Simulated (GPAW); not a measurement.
Two runs on CsGeBr3 (R3m).

```
Cs Ge Br
1.0
     3.96928    2.29167    3.33497
    -3.96928    2.29167    3.33497
     0.00000   -4.58333    3.33497
Cs Ge Br
1 1 3
Cartesian
  0.0000 0.0000 0.0130
  0.0000 0.0000 4.7732
  -1.8926 -1.0927 3.4671
  0.0000 2.1854 3.4671
  1.8926 -1.0927 3.4671
```

The cell and positions are those that the Materials Project relaxed with its own functionals (PBE, PBE+U or r2SCAN), kept fixed. Spin-orbit coupling is left out unless a run names it.

The first (GPAW, G0W0 on LDA, PAW, 2×2×2 mesh, 284 bands, screening to 78 eV, Godby-Needs plasmon pole) moved the gap on the mesh from 1.10 eV to 2.16 eV.

Question: What gap does the second give (GPAW, G0W0 on LDA, PAW, 2×2×2 mesh, 284 bands, screening to 78 eV, full frequency, Hilbert transform)?

2.12 eV, that is −0.03 eV from the first. These two treatments agree here; that need not hold for other pole counts or grids.

These stock PAW sets were not made for GW; the filled d or f shell of Br and Ge lies in the frozen core, which bears on start and correction.

In the G0W0 run levels were corrected at 2 k points alone, so a gap called «on the mesh» is the least over those, and an edge elsewhere would be missed.

Measured cost of this study's runs, whether or not they are used above (GPAW, LDA, CsGeBr3, 5 atoms, cutoff 450 eV), all on 4 MPI ranks of Arm Neoverse V2, shared host:

| run | k-mesh | bands | screening cutoff | frequencies | wall time |
| --- | --- | --- | --- | --- | --- |
| SCF | 4×4×4 | – | – | – | 8.8 s |
| states at fixed density | 2×2×2 | 622 | – | – | 57 s |
| G0W0 | 2×2×2 | 284 | 78 eV | plasmon pole | 28 s |
| G0W0 | 2×2×2 | 284 | 78 eV | full frequency | 2.1 min |

Each time is that of one step. Some steps read the files of earlier runs, which need not all be listed here.

[Paths, hosts, dates, memory and timing lines, banners, echoed tables and standing remarks are left out of the program output.]

[Logs are printed without paths, hosts, clocks, repeated set-up lines and the standing remarks that a program may print on its own settings, such as how far it seeks lower states.]

[Runs of the session that timed out or met a known fault of the program may be left out.]

[Hosts, paths, dates, database ids (printed as entryN), source tags and the programs' standing remarks are cut or masked in the printed files.]
